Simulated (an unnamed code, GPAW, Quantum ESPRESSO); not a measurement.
# Bands by layer and vacuum level of monolayer VO2, part 4 of 7

How far below the vacuum do the levels of monolayer VO2 lie, and where along the normal do they sit?

unnamed code, Quantum ESPRESSO 7.5 and GPAW 26.7.0; DFT, PBEsol+U, plane-wave PAW, default files, scalar-relativistic (the session's first sound run).

So far, gap on the k-mesh (eV): step 3 (relaxation) 0.990.

## (4) Layer-resolved bands, DOS and potential (continued)

Regions along c: top from 9.9 to 13.4 Å, middle from 7.9 to 9.1 Å.

States with weight above 0.08 nearest the zero at S of the zone, within the window kept, -6.3 to 5.1 eV (levels that the program groups as degenerate share a row):

| E (eV) | weight, total | weight, top | weight, middle | spin |
| --- | --- | --- | --- | --- |
| -2.47 | 1.00 | 0.09 | 0.33 | down |
| -2.35 | 1.00 | 0.02 | 0.20 | down |
| -2.31 | 1.00 | 0.02 | 0.20 | up |
| -1.53 | 1.00 | 0.09 | 0.24 | down |
| -1.46 | 1.00 | 0.10 | 0.24 | up |
| -0.99 | 1.00 | 0.01 | 0.82 | up |
| 1.51 | 1.00 | 0.02 | 0.71 | up |
| 1.89 | 1.00 | 0.01 | 0.81 | up |
| 2.34 | 1.00 | 0.03 | 0.64 | down |
| 2.73 | 1.00 | 0.00 | 0.88 | down |

States with weight above 0.08 nearest the zero at Γ of the zone, within the window kept, -6.3 to 5.1 eV (levels that the program groups as degenerate share a row):

```csv
E (eV),"weight, total","weight, top","weight, middle",spin
-1.55,1.00,0.12,0.31,down
-1.48,1.00,0.12,0.31,up
-1.21,1.00,0.03,0.13,down
-1.13,1.00,0.03,0.14,down
-1.13,1.00,0.03,0.13,up
-1.06,1.00,0.03,0.13,up
-0.83,1.00,0.01,0.77,up
0.98,1.00,0.00,0.81,up
1.80,1.00,0.00,0.81,down
2.21,1.00,0.03,0.59,up
```

States with weight above 0.08 nearest the zero at N of the zone, within the window kept, -6.3 to 5.1 eV (levels that the program groups as degenerate share a row):

```
E (eV)  weight, total  weight, top  weight, middle  spin
 -2.72           1.00         0.02            0.21  down
 -2.69           1.00         0.02            0.21    up
 -2.57           1.00         0.09            0.36  down
 -1.61           1.00         0.09            0.24  down
 -1.57           1.00         0.09            0.25    up
 -0.50           1.00         0.05            0.54    up
  1.70           1.00         0.00            0.94    up
  1.80           1.00         0.01            0.79    up
  2.58           1.00         0.00            0.94  down
  2.63           1.00         0.01            0.75  down
```

States with weight above 0.08 nearest the zero at P of the zone, within the window kept, -6.3 to 5.1 eV (levels that the program groups as degenerate share a row):

```csv
E (eV),"weight, total","weight, top","weight, middle",spin
-2.72,1.00,0.02,0.21,down
-2.69,1.00,0.02,0.21,up
-2.57,1.00,0.09,0.36,down
-1.61,1.00,0.09,0.24,down
-1.57,1.00,0.09,0.25,up
-0.50,1.00,0.05,0.54,up
1.70,1.00,0.00,0.94,up
1.80,1.00,0.01,0.79,up
2.58,1.00,0.00,0.94,down
2.63,1.00,0.01,0.75,down
```

The largest force component on a free atom is 0.005 eV/Å, so the atoms are at rest for these settings too.

## (5) The same cell in Quantum ESPRESSO

This step: DFT, PBEsol+U, plane waves, ultrasoft GBRV pseudopotentials, scalar-relativistic (Quantum ESPRESSO 7.5).

The main run's cell is run in Quantum ESPRESSO, with other potentials, to see which digits hang on the program.

Input file scf.in:

```
&control
  calculation = 'scf'
  prefix = 'pes'
  outdir = './tmp'
  pseudo_dir = './pp'
  tprnfor = .true.
/
&system
  ibrav = 0
  nat = 3
  ntyp = 2
  ecutwfc = 40.0
  ecutrho = 200.0
  occupations = 'smearing'
  nbnd = 21
  smearing = 'fd'
  degauss = 0.00147
  nspin = 2
  starting_magnetization(2) = 0.154
/
&electrons
  conv_thr = 1.8e-08
  mixing_beta = 0.3
  electron_maxstep = 120
  mixing_mode = 'local-TF'
/
ATOMIC_SPECIES
O 15.9990 o_pbesol_v1.2.uspp.F.UPF
V 50.9415 v_pbesol_v1.4.uspp.F.UPF
CELL_PARAMETERS angstrom
 2.943202433 -0.000000000 0.000000000
 1.344997885 2.617903981 0.000000000
 0.000000000 0.000000000 16.931666575
ATOMIC_POSITIONS crystal
O 0.366418986 0.366418986 0.554490087
V 0.690911298 0.690911298 0.500000000
O 0.015403611 0.015403611 0.445509913
K_POINTS automatic
10 10 1 0 0 0
HUBBARD (ortho-atomic)
U V-3d 3.25
```

On the command line:

```sh
$ OMP_NUM_THREADS=1 mpirun -n 4 pw.x -nk 4 -in scf.in > scf.out
```

Numbers of over 12 decimals in the logs are rounded to 6 here.

What it wrote:

```text
Program PWSCF v.7.5 starts

     This program is part of the open-source Quantum ESPRESSO suite
     for quantum simulation of materials; please cite
         "P. Giannozzi et al., J. Phys.:Condens. Matter 21 395502 (2009);
         "P. Giannozzi et al., J. Phys.:Condens. Matter 29 465901 (2017);
         "P. Giannozzi et al., J. Chem. Phys. 152 154105 (2020);
          URL
     in publications or presentations arising from this work. More details at

     Parallel version (MPI & OpenMP), running on       4 processor cores
     Number of MPI processes:                 4
     Threads/MPI process:                     1

     MPI processes distributed on     1 nodes
     486207 MiB available memory on the printing compute node when the environment starts

     Current dimensions of program PWSCF are:
     Max number of different atomic species (ntypx) = 10
     Max number of k-points (npk) =  40000
     Max angular momentum in pseudopotentials (lmaxx) =  4

     K-points division:     npool     =       4
     Subspace diagonalization in iterative solution of the eigenvalue problem:
     a serial algorithm will be used

     G-vector sticks info
     --------------------
     sticks:   dense  smooth     PW     G-vecs:    dense   smooth      PW
     Sum         441     349    117                42145    30057    5827

     Using Slab Decomposition

     bravais-lattice index     =            0
     lattice parameter (alat)  =       5.5618  a.u.
     unit-cell volume          =     880.3800 (a.u.)^3
     number of atoms/cell      =            3
     number of atomic types    =            2
     number of electrons       =        25.00
     number of Kohn-Sham states=           21
     kinetic-energy cutoff     =      40.0000  Ry
     charge density cutoff     =     200.0000  Ry
     scf convergence threshold =      1.8E-08
     mixing beta               =       0.3000
     number of iterations used =            8  local-TF  mixing
     Exchange-correlation= SLA  PW   PSX  PSC
                           (   1   4  10   8   0   0   0)
     Hubbard projectors: ortho-atomic
     Hubbard parameters of DFT+U (Dudarev formulation) in eV:
     U(V-3d) =  3.2500

     Internal variables: lda_plus_u =T, lda_plus_u_kind = 0

     Internal variables: orbital_resolved =F, hub_pot_fix =F, apply_U = F

     celldm(1)=   5.561847  celldm(2)=   0.000000  celldm(3)=   0.000000
     celldm(4)=   0.000000  celldm(5)=   0.000000  celldm(6)=   0.000000

     crystal axes: (cart. coord. in units of alat)
               a(1) = (   1.000000  -0.000000   0.000000 )
               a(2) = (   0.456984   0.889475   0.000000 )
               a(3) = (   0.000000   0.000000   5.752804 )

     reciprocal axes: (cart. coord. in units 2 pi/alat)
               b(1) = (  1.000000 -0.513769  0.000000 )
               b(2) = (  0.000000  1.124259 -0.000000 )
               b(3) = ( -0.000000  0.000000  0.173828 )

     PseudoPot. # 1 for O  read from file:
     ./pp/o_pbesol_v1.2.uspp.F.UPF
     Pseudo is Ultrasoft + core correction, Zval =  6.0
     Generated by new atomic code, or converted to UPF format
     Using radial grid of  737 points,  5 beta functions with:
                l(1) =   0
                l(2) =   0
                l(3) =   1
                l(4) =   1
                l(5) =   2
     Q(r) pseudized with  8 coefficients,  rinner =    0.900   0.900   0.900
                                                       0.900   0.900

     PseudoPot. # 2 for V  read from file:
     ./pp/v_pbesol_v1.4.uspp.F.UPF
     Pseudo is Ultrasoft + core correction, Zval = 13.0
     Generated by new atomic code, or converted to UPF format
     Using radial grid of  853 points,  6 beta functions with:
                l(1) =   0
                l(2) =   0
                l(3) =   1
                l(4) =   1
                l(5) =   2
                l(6) =   2
     Q(r) pseudized with  8 coefficients,  rinner =    1.100   1.100   1.100
                                                       1.100   1.100

     atomic species   valence    mass     pseudopotential
     O                 6.00    15.99900     O ( 1.00)
     V                13.00    50.94150     V ( 1.00)

     Starting magnetic structure
     atomic species   magnetization
     O               0.000
     V               0.154

     No symmetry found

   Cartesian axes

     site n.     atom                  positions (alat units)
         1        O      tau(   1) = (   0.5338668   0.3259204   3.1898728  )
         2        V      tau(   2) = (   1.0066471   0.6145481   2.8764020  )
         3        O      tau(   3) = (   0.0224428   0.0137011   2.5629312  )

     number of k points=    52  Fermi-Dirac smearing, width (Ry)=  0.0015
                       cart. coord. in units 2pi/alat
        k(    1) = (   0.0000000   0.0000000   0.0000000), wk =   0.0100000
        k(    2) = (   0.0000000   0.1124259   0.0000000), wk =   0.0200000
        k(    3) = (   0.0000000   0.2248518   0.0000000), wk =   0.0200000
        k(    4) = (   0.0000000   0.3372777   0.0000000), wk =   0.0200000
        k(    5) = (   0.0000000   0.4497036   0.0000000), wk =   0.0200000
        k(    6) = (   0.0000000  -0.5621296   0.0000000), wk =   0.0100000
        k(    7) = (   0.1000000  -0.0513769   0.0000000), wk =   0.0200000
        k(    8) = (   0.1000000   0.0610490   0.0000000), wk =   0.0200000
        k(    9) = (   0.1000000   0.1734749   0.0000000), wk =   0.0200000
        k(   10) = (   0.1000000   0.2859008   0.0000000), wk =   0.0200000
        k(   11) = (   0.1000000   0.3983268   0.0000000), wk =   0.0200000
        k(   12) = (   0.1000000  -0.6135065   0.0000000), wk =   0.0200000
        k(   13) = (   0.1000000  -0.5010805   0.0000000), wk =   0.0200000
        k(   14) = (   0.1000000  -0.3886546   0.0000000), wk =   0.0200000
        k(   15) = (   0.1000000  -0.2762287   0.0000000), wk =   0.0200000
        k(   16) = (   0.1000000  -0.1638028   0.0000000), wk =   0.0200000
[...]
k(   45) = (   0.4000000  -0.4303594   0.0000000), wk =   0.0200000
        k(   46) = (   0.4000000  -0.3179335   0.0000000), wk =   0.0200000
        k(   47) = (  -0.5000000   0.2568845   0.0000000), wk =   0.0100000
        k(   48) = (  -0.5000000   0.3693104   0.0000000), wk =   0.0200000
        k(   49) = (  -0.5000000   0.4817363   0.0000000), wk =   0.0200000
        k(   50) = (  -0.5000000   0.5941622   0.0000000), wk =   0.0200000
        k(   51) = (  -0.5000000   0.7065881   0.0000000), wk =   0.0200000
[...]
Davidson diagonalization with overlap
     ethr =  1.88E-06,  avg # of iterations =  5.3

     negative rho (up, down):  1.152E-03 2.970E-03

     total energy              =    -209.42326616 Ry
     estimated scf accuracy    <       0.00096949 Ry

     total magnetization       =     1.00 Bohr mag/cell
     absolute magnetization    =     1.23 Bohr mag/cell

     iteration # 11     ecut=    40.00 Ry     beta= 0.30
     Davidson diagonalization with overlap
     ethr =  1.88E-06,  avg # of iterations =  5.4

     negative rho (up, down):  1.157E-03 2.991E-03

     total energy              =    -209.42339302 Ry
     estimated scf accuracy    <       0.00010160 Ry

     total magnetization       =     1.00 Bohr mag/cell
     absolute magnetization    =     1.24 Bohr mag/cell

     iteration # 12     ecut=    40.00 Ry     beta= 0.30
     Davidson diagonalization with overlap
     ethr =  4.06E-07,  avg # of iterations =  1.5

     negative rho (up, down):  5.880E-04 2.244E-03

     total energy              =    -209.42342870 Ry
     estimated scf accuracy    <       0.00005310 Ry

     total magnetization       =     1.00 Bohr mag/cell
     absolute magnetization    =     1.25 Bohr mag/cell

     iteration # 13     ecut=    40.00 Ry     beta= 0.30
     Davidson diagonalization with overlap
     ethr =  2.12E-07,  avg # of iterations =  6.0

     negative rho (up, down):  5.627E-04 2.173E-03

     total energy              =    -209.42344154 Ry
     estimated scf accuracy    <       0.00000545 Ry

     total magnetization       =     1.00 Bohr mag/cell
     absolute magnetization    =     1.26 Bohr mag/cell

     iteration # 14     ecut=    40.00 Ry     beta= 0.30
     Davidson diagonalization with overlap
     ethr =  2.18E-08,  avg # of iterations =  1.7

     negative rho (up, down):  5.289E-04 2.095E-03

     total energy              =    -209.42344610 Ry
     estimated scf accuracy    <       0.00000294 Ry

     total magnetization       =     1.00 Bohr mag/cell
     absolute magnetization    =     1.26 Bohr mag/cell

     iteration # 15     ecut=    40.00 Ry     beta= 0.30
     Davidson diagonalization with overlap
     ethr =  1.18E-08,  avg # of iterations =  4.2

     negative rho (up, down):  5.329E-04 2.097E-03

     total energy              =    -209.42344819 Ry
     estimated scf accuracy    <       0.00000092 Ry

     total magnetization       =     1.00 Bohr mag/cell
     absolute magnetization    =     1.26 Bohr mag/cell

     iteration # 16     ecut=    40.00 Ry     beta= 0.30
     Davidson diagonalization with overlap
     ethr =  3.67E-09,  avg # of iterations =  1.0

     negative rho (up, down):  5.595E-04 2.116E-03

     total energy              =    -209.42344657 Ry
     estimated scf accuracy    <       0.00000072 Ry

     total magnetization       =     1.00 Bohr mag/cell
     absolute magnetization    =     1.26 Bohr mag/cell

     iteration # 17     ecut=    40.00 Ry     beta= 0.30
     Davidson diagonalization with overlap
     ethr =  2.90E-09,  avg # of iterations =  2.0

     negative rho (up, down):  5.627E-04 2.116E-03

     total energy              =    -209.42344985 Ry
     estimated scf accuracy    <       0.00000014 Ry

     total magnetization       =     1.00 Bohr mag/cell
     absolute magnetization    =     1.26 Bohr mag/cell

     iteration # 18     ecut=    40.00 Ry     beta= 0.30
     Davidson diagonalization with overlap
     ethr =  5.45E-10,  avg # of iterations =  1.6

     negative rho (up, down):  5.516E-04 2.101E-03

     total energy              =    -209.42345003 Ry
     estimated scf accuracy    <       0.00000007 Ry

     total magnetization       =     1.00 Bohr mag/cell
     absolute magnetization    =     1.26 Bohr mag/cell

     iteration # 19     ecut=    40.00 Ry     beta= 0.30
     Davidson diagonalization with overlap
     ethr =  2.90E-10,  avg # of iterations =  1.8

     negative rho (up, down):  5.532E-04 2.101E-03

     total energy              =    -209.42345014 Ry
     estimated scf accuracy    <       0.00000002 Ry

     total magnetization       =     1.00 Bohr mag/cell
     absolute magnetization    =     1.26 Bohr mag/cell

     iteration # 20     ecut=    40.00 Ry     beta= 0.30
     Davidson diagonalization with overlap
     ethr =  9.00E-11,  avg # of iterations =  1.1

     negative rho (up, down):  5.619E-04 2.108E-03

     Magnetic moment per site  (integrated on atomic sphere of radius R)
     atom   1 (R=0.263)  charge=  5.1840  magn= -0.0572
     atom   2 (R=0.263)  charge=  9.3489  magn=  0.8442
     atom   3 (R=0.263)  charge=  5.1818  magn= -0.0573

     End of self-consistent calculation

     =================== HUBBARD OCCUPATIONS ===================
     ------------------------ ATOM    2 ------------------------
     Tr[ns(  2)] (up, down, total) =   2.14850  1.03040  3.17890
     Atomic magnetic moment for atom   2 =   1.11810
     SPIN  1
     eigenvalues:
[...]
eigenvectors (columns):
[...]
occupation matrix ns (before diag.):
[...]
SPIN  2
     eigenvalues:
[...]
eigenvectors (columns):
[...]
-0.251 -0.612 -0.260 -0.595  0.376
       0.232  0.620  0.233 -0.637  0.317
       0.452 -0.319  0.454  0.327  0.617
     occupation matrix ns (before diag.):
       0.127  0.018  0.011 -0.011 -0.022
       0.018  0.232  0.009  0.012  0.095
       0.011  0.009  0.222  0.072  0.024
      -0.011  0.012  0.072  0.222  0.004
      -0.022  0.095  0.024  0.004  0.227

     Number of occupied Hubbard levels =    3.1789

     Number of k-points >= 100: set verbosity='high' to print the bands.

     the Fermi energy is    -2.9734 ev

!    total energy              =    -209.42345014 Ry
     estimated scf accuracy    <       0.00000001 Ry
     smearing contrib. (-TS)   =      -0.00000000 Ry
     internal energy E=F+TS    =    -209.42345014 Ry

     The total energy is F=E-TS. E is the sum of the following terms:
     one-electron contribution =   -1146.38661759 Ry
     hartree contribution      =     573.07701483 Ry
     xc contribution           =     -33.68873811 Ry
     ewald contribution        =     397.38299007 Ry
     Hubbard energy            =       0.19190067 Ry

     total magnetization       =     1.00 Bohr mag/cell
     absolute magnetization    =     1.26 Bohr mag/cell

     convergence has been achieved in  20 iterations

     negative rho (up, down):  5.619E-04 2.108E-03

     Forces acting on atoms (cartesian axes, Ry/au):

     atom    1 type  1   force =    -0.00044976   -0.00027457    0.00149928
     atom    2 type  2   force =    -0.00000108   -0.00000066   -0.00000649
     atom    3 type  1   force =     0.00045085    0.00027524   -0.00149279

     Total force =     0.002243     Total SCF correction =     0.000148

     XML data file, charge density, pseudopotentials, collected wavefunctions

     Called by init_run:

     Called by electrons:

     Called by c_bands:

     Called by *egterg:

     Called by h_psi:

     General routines

     Parallel routines

     Hubbard U routines

=------------------------------------------------------------------------------=
   JOB DONE.
=------------------------------------------------------------------------------=
```

Numbers from this step:

- free energy: -2849.3512 eV
- Fermi energy: -2.973 eV
- absolute magnetization: 1.26 μB
- magnetization: 1 μB
- site moments: -0.0572, 0.8442, -0.0573 μB
- gap on the k-mesh: 0.9351 eV

The cell carries a net spin moment of 1.00 μB and an absolute one of 1.26 μB.

## (6) Quantum ESPRESSO: planar potential

pp.x writes the bare plus Hartree potential and average.x takes its planar mean, whose flat part in the vacuum is the vacuum level.

Input file pp.in:

```
&inputpp
  prefix = 'pes'
  outdir = './tmp'
  filplot = 'v.dat'
  plot_num = 11
/
```

Input file average.in:

```
1
v.dat
1.0
400
3
3.779
```

On the command line:

```sh
$ OMP_NUM_THREADS=1 pp.x -in pp.in > pp.out
$ OMP_NUM_THREADS=1 average.x < average.in > average.out
```

What it wrote:

```text
[banner, memory and clock lines left out]
Program POST-PROC v.7.5 starts

          URL

     ./tmp/pes.save/

     IMPORTANT: XC functional enforced from input :
     Exchange-correlation= PBESOL
                           (   1   4  10   8   0   0   0)
     Any further DFT definition will be discarded
     Please, verify this is what you really want

     G-vector sticks info

     Check: negative core charge=   -0.000002

     negative rho (up, down):  5.619E-04 2.108E-03

     Calling punch_plot, plot_num =  11
     Writing data to file  v.dat
     Message from routine chdens:
     namelist plot not found or invalid, exiting

Note: The following floating-point exceptions are signalling: IEEE_DENORMAL
```

Numbers from this step:

```yaml
ionisation_potential_upper_face: 7.440 eV
upper_vacuum_level_less_the_lowest_empty_level_kohn_sham_affinity: 6.505 eV
ionisation_potential_lower_face: 7.440 eV
```

From the valence-band maximum. Planar mean, electrostatic potential against z:

```
z (Å)  planar mean, electrostatic potential (eV)
  0.0                                       7.44
  0.5                                       7.44
  1.0                                       7.44
  1.5                                       7.44
  2.0                                       7.44
  2.5                                       7.44
  3.0                                       7.44
  3.5                                       7.44
  4.0                                       7.44
  4.5                                       7.44
  5.0                                       7.44
  5.5                                       7.42
  6.0                                       7.35
  6.5                                       6.85
  7.0                                       3.42
  7.5                                      -8.24
  8.0                                      -12.2
  8.5                                      -17.6
  9.0                                      -11.5
  9.5                                      -6.96
 10.0                                       4.39
 10.5                                       6.98
 11.0                                       7.37
 11.5                                       7.43
 12.0                                       7.44
 12.5                                       7.44
 13.0                                       7.44
 13.5                                       7.44
 14.0                                       7.44
 14.5                                       7.44
 15.0                                       7.44
 15.5                                       7.44
 16.0                                       7.44
 16.5                                       7.44
```

[end of part 4 of 7]

[Logs are printed without paths, hosts, clocks, repeated set-up lines and the standing remarks that a program may print on its own settings, such as how far it seeks lower states.]

[Hosts, paths, dates, database ids (printed as entryN), source tags and the programs' standing remarks are cut or masked in the printed files.]

[Maps of the electrostatic potential energy from the unnamed code leave out the sawtooth potential of an applied field or a dipole correction, so their vacuum need not be flat; work functions include it.]
